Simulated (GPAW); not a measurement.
# Core-hole calculation of the Se K edge in Se on a S site in NaTiS2, part 2 of 2

Aim: near-edge spectra at the defect, next to it and farther off in Se on a S site in NaTiS2.

GPAW 26.7.0; X-ray absorption from dipole matrix elements to empty bands, plane-wave PAW PBE.

So far. Step 7 (Spectrum with XCH, Ti atom 3): Main maxima below 26 eV (height): 1.3 eV (0.10), 4.7 eV (0.69), 8.3 eV (2.05) and 18.1 eV (1.54). A K edge sees empty p states. The first eV above the zero hold little dipole weight, as the lowest empty bands are of d character; the main edge, of 4p character, rises through 0.6 near 4 eV above the zero. Step 7 (Spectrum with XCH, Ti atom 3): The total-energy difference is 4984.03 eV.

### Step 8. Spectrum with XCH, Ti atom 1

The absorber has 3 S at 2.47 Å and 3 S at 2.48 Å (octahedral; 4.3 Å from the defect atom).

The input, xas.py:

```python
import numpy as np
from ase import Atoms
from ase.parallel import parprint, paropen
from gpaw import GPAW, PW, FermiDirac, Mixer, MixerDif, setup_paths
from gpaw.test import gen
setup_paths.insert(0, '.')
gen('Ti', name='fch1s', xcname='PBE', corehole=(1, 0, 1), write_xml=True)
from gpaw.mpi import world
world.barrier()

atoms = Atoms('Ti4SeS7Na4',
    cell=[[-3.469, 6.00848425, 0],
     [-3.469, -6.00848425, 0],
     [0, 4.00565617, 6.86]],
    scaled_positions=[[0.0007609, 0.9992391, 0.9977185],
     [0.9919841, 0.4940871, 0.9961883],
     [0.5059132, 0.4940868, 0.9961889],
     [0.5059129, 0.0080159, 0.9961883],
     [0.2596208, 0.7403792, 0.2211383],
     [0.262847, 0.2367733, 0.210698],
     [0.7632277, 0.2367723, 0.2106981],
     [0.7632267, 0.737153, 0.210698],
     [0.7399134, 0.2600866, 0.7802599],
     [0.7365218, 0.7622955, 0.7880711],
     [0.2377044, 0.7622956, 0.7880712],
     [0.2377045, 0.2634782, 0.7880711],
     [0.5000504, 0.4999496, 0.4998492],
     [0.5029515, 0.0040053, 0.5050595],
     [0.9959942, 0.0040058, 0.5050597],
     [0.9959947, 0.4970485, 0.5050595]],
    pbc=True)
atoms.calc = calc = GPAW(legacy_gpaw=True, mode=PW(400, force_complex_dtype=True), xc='PBE', setups={0: 'fch1s'},
    kpts={'size': (3, 3, 3), 'gamma': True}, occupations=FermiDirac(0.1),
    charge=-1, mixer=Mixer(0.1, 5, 50), maxiter=150,
    convergence={'density': 0.0001, 'eigenstates': 1e-6}, txt='scf.txt')
energy = atoms.get_potential_energy() + calc.get_reference_energy()
ef = calc.get_fermi_level()
out = dict(energy=energy, fermi=ef, forces=atoms.get_forces().tolist())
parprint(f'all-electron energy {energy:.4f} eV, Fermi level {ef:.4f} eV')
ev = np.array([[calc.get_eigenvalues(k, s) for k in range(len(calc.get_ibz_k_points()))] for s in range(calc.get_number_of_spins())])
out['homo'], out['lumo'], out['counts'] = ev[ev < ef].max(), ev[ev > ef].min(), sorted(set((ev < ef).sum((0, 2)).tolist()))
out['filled'] = (ev[:, 0] < ef).sum(1).tolist()

from ase.units import Ha
from gpaw.xas import dipole_matrix_elements
nb = int(calc.get_number_of_electrons() / 2) + 155
top, nb = nb, nb + 8 + nb // 12
nscf = calc.fixed_density(kpts={'size': (4, 4, 4), 'gamma': True}, nbands=nb,
    convergence={'bands': top, 'eigenstates': 5e-3}, maxiter=60, txt='nscf.txt')
cell = atoms.cell.array
ops = [cell.T @ U.T @ np.linalg.inv(cell.T) for U in nscf.wfs.kd.symmetry.op_scc]
E = np.arange(-6, 28, 0.1)
fwhm = np.interp(E, [4, 25], [0.94, 3.5])
Y, X, zero, highest = 0, 0, 1e9, 1e9
for spin in range(nscf.get_number_of_spins()):
    wfs = nscf.wfs
    mine = wfs.bd.get_slice()  # this rank's bands
    A = dipole_matrix_elements(wfs.setups[0])
    eps = np.zeros((wfs.kd.nibzkpts, nb))
    d = np.zeros((3, A.shape[1], wfs.kd.nibzkpts, nb), complex)
    for kpt in wfs.kpt_u:
        if kpt.s == spin and 0 in kpt.P_ani:
            eps[kpt.k, mine] = kpt.eps_n * Ha
            d[:, :, kpt.k, mine] = (kpt.weight * wfs.nspins / 2) ** 0.5 * np.inner(A, kpt.P_ani[0])
    world.sum(eps)
    world.sum(d)
    T = np.einsum('amkn,bmkn->abkn', d, d.conj()).real
    T = sum(np.einsum('ai,ijkn,bj->abkn', R, T, R) for R in ops) / len(ops)
    empty = eps > ef
    zero, highest = min(zero, eps[empty].min()), min(highest, eps[:, top - 1].min())
    lines = [(eps, T, empty)] if spin == 0 else lines + [(eps, T, empty)]
for eps, T, empty in lines:
    f = np.einsum('aakn->akn', T).reshape(3, -1)
    x = eps.ravel() - zero
    w = np.interp(x, E, fwhm) / 2.35482
    g = np.exp(-0.5 * ((E[:, None] - x) / w) ** 2) / (w * (2 * np.pi) ** 0.5)
    Y = Y + (f * empty.ravel()) @ g.T
    X = X + (f * ~empty.ravel()) @ g.T
out.update(E=E.round(2).tolist(), xas=Y.tolist(), xes=X.tolist(), zero=zero, valid=highest - zero, nk=len(eps), nb=nb)
for i in range(0, len(E), 10):
    parprint(f'{E[i]:7.2f}', *(f'{v:10.3e}' for v in Y[:, i]))
import json
with paropen('out.json', 'w') as f:
    json.dump(out, f)
```

Started as:

```bash
$ OMP_NUM_THREADS=1 mpirun -n 4 gpaw python xas.py
```

Run time: 2.7 min. Hardware: 4 MPI ranks of Intel Xeon Platinum 8375C at 2.90GHz (Ice Lake), shared host; peak memory 0.56 GiB; 11 min of CPU time.

The Ti K spectrum, Ti atom 1, excited-electron core hole (neutral cell) (energy from the lowest empty level; intensity scaled to a mean of 1 over the first 20 eV):

| E (eV) | isotropic | ε ∥ x | ε ∥ z |
| --- | --- | --- | --- |
| -2.00 | 0.00 | 0.00 | 0.00 |
| -1.25 | 0.00 | 0.00 | 0.00 |
| -0.50 | 0.00 | 0.00 | 0.00 |
| 0.25 | 0.04 | 0.05 | 0.01 |
| 1.00 | 0.10 | 0.13 | 0.04 |
| 1.75 | 0.09 | 0.08 | 0.09 |
| 2.50 | 0.05 | 0.05 | 0.03 |
| 3.25 | 0.08 | 0.11 | 0.01 |
| 4.00 | 0.41 | 0.58 | 0.07 |
| 4.75 | 0.64 | 0.79 | 0.36 |
| 5.50 | 0.68 | 0.51 | 1.03 |
| 6.25 | 1.16 | 0.87 | 1.74 |
| 7.00 | 1.63 | 1.56 | 1.77 |
| 7.75 | 2.01 | 2.31 | 1.39 |
| 8.50 | 2.08 | 2.43 | 1.37 |
| 9.25 | 1.64 | 1.80 | 1.31 |
| 10.00 | 1.12 | 1.01 | 1.35 |
| 10.75 | 0.88 | 0.65 | 1.32 |
| 11.50 | 0.80 | 0.59 | 1.23 |
| 12.25 | 0.83 | 0.70 | 1.09 |
| 13.00 | 0.88 | 0.86 | 0.92 |
| 13.75 | 0.91 | 0.94 | 0.85 |
| 14.50 | 0.99 | 1.02 | 0.92 |
| 15.25 | 1.14 | 1.18 | 1.05 |
| 16.00 | 1.31 | 1.37 | 1.19 |
| 16.75 | 1.45 | 1.52 | 1.31 |
| 17.50 | 1.52 | 1.58 | 1.41 |
| 18.25 | 1.53 | 1.54 | 1.50 |
| 19.00 | 1.50 | 1.46 | 1.56 |
| 19.75 | 1.43 | 1.37 | 1.54 |
| 20.50 | 1.32 | 1.27 | 1.42 |
| 21.25 | 1.17 | 1.13 | 1.25 |
| 22.00 | 1.01 | 0.97 | 1.09 |
| 22.75 | 0.90 | 0.86 | 0.97 |
| 23.50 | 0.87 | 0.85 | 0.90 |
| 24.25 | 0.91 | 0.93 | 0.88 |
| 25.00 | 1.00 | 1.05 | 0.90 |
| 25.75 | 1.11 | 1.19 | 0.95 |
| 26.50 | 1.22 | 1.31 | 1.03 |

Main maxima below 26 eV (height): 1.1 eV (0.10), 8.3 eV (2.10) and 18.0 eV (1.53). 

The total-energy difference is 4984.09 eV. With the free-atom term of -22.82 eV for this edge, the photon energy is 4961.27 eV.

### Step 9. The sites side by side

| atom | surroundings | onset shift (eV) | energy of the highest intensity below 24 eV |
| --- | --- | --- | --- |
| 3 | 1 S at 2.45 Å, 2 S at 2.46 Å, 2 S at 2.48 Å and 1 Se at 2.57 Å (distorted octahedral; 2.6 Å from the defect atom) | +0.00 | 8.3 |
| 1 | 3 S at 2.47 Å and 3 S at 2.48 Å (octahedral; 4.3 Å from the defect atom) | +0.06 | 8.3 |

On one energy scale, from the first site's zero:

| E (eV) | atom 3 | atom 1 |
| --- | --- | --- |
| -2.0 | 0.00 | 0.00 |
| -1.0 | 0.00 | 0.00 |
| 0.0 | 0.02 | 0.01 |
| 1.0 | 0.10 | 0.10 |
| 2.0 | 0.08 | 0.07 |
| 3.0 | 0.05 | 0.05 |
| 4.0 | 0.38 | 0.37 |
| 5.0 | 0.67 | 0.62 |
| 6.0 | 0.95 | 0.95 |
| 7.0 | 1.63 | 1.59 |
| 8.0 | 2.02 | 2.06 |
| 9.0 | 1.84 | 1.87 |
| 10.0 | 1.17 | 1.15 |
| 11.0 | 0.86 | 0.84 |
| 12.0 | 0.82 | 0.81 |
| 13.0 | 0.89 | 0.87 |
| 14.0 | 0.94 | 0.93 |
| 15.0 | 1.06 | 1.07 |
| 16.0 | 1.27 | 1.30 |
| 17.0 | 1.47 | 1.48 |
| 18.0 | 1.54 | 1.53 |
| 19.0 | 1.51 | 1.50 |
| 20.0 | 1.41 | 1.41 |
| 21.0 | 1.23 | 1.24 |
| 22.0 | 1.01 | 1.02 |
| 23.0 | 0.86 | 0.88 |
| 24.0 | 0.85 | 0.89 |
| 25.0 | 0.94 | 0.99 |
| 26.0 | 1.08 | 1.14 |

### Step 10. Summary of results

| Quantity | Value |
| --- | --- |
| absorber and edge | Se K, atom 5 of the ground-state input (counted from 1) |
| surroundings | 3 Ti at 2.57 Å and 3 Na at 2.81 Å (distorted octahedral; the defect atom itself) |
| highest intensity below 24 eV | 8.2 eV above the zero, height 1.40 |

The Se K edge of atom 5, with 3 Ti at 2.57 Å and 3 Na at 2.81 Å (distorted octahedral; the defect atom itself), has its highest intensity of the first 24 eV at 8.2 eV above the zero, 1.4 times the mean level of the first 20 eV (Gaussian full width 2.33 eV up to 4 eV, rising linearly to 3.5 eV at 25 eV). The Ti K spectra of the 2 sites differ in shape by up to 2 % r.m.s. after the best shift, and their zeros spread over 0.06 eV. At the Se K edge of atom 5 polarisation matters most near 4.2 eV, where the curves differ by 0.9 on this scale. The script folds with a Gaussian, whereas the core hole's own line is a Lorentzian, so the onset is too steep and the first peak too high. The cell shows no gap over 0.35 eV; the host's own band filling, the defect's levels or the functional may be the cause. In so small a cell the defects form an ordered array, and no site is far from one. Lifetime broadening is put in by hand, and intensities beyond about 20 eV depend on it and on the partial waves.

[Logs are printed without paths, hosts, clocks, repeated set-up lines and the standing remarks that a program may print on its own settings, such as how far it seeks lower states.]

[Hosts, paths, dates, database ids (printed as entryN), source tags and the programs' standing remarks are cut or masked in the printed files.]

[Lists of maxima count a maximum above −3 eV only where it reaches 4 % of the highest in the window and stands out from its surroundings by 2 % of it (1.5 % where it reaches 55 %); shoulders and weaker maxima are passed over, and of the rest the first, up to two pre-edge ones and the few strongest are named.]
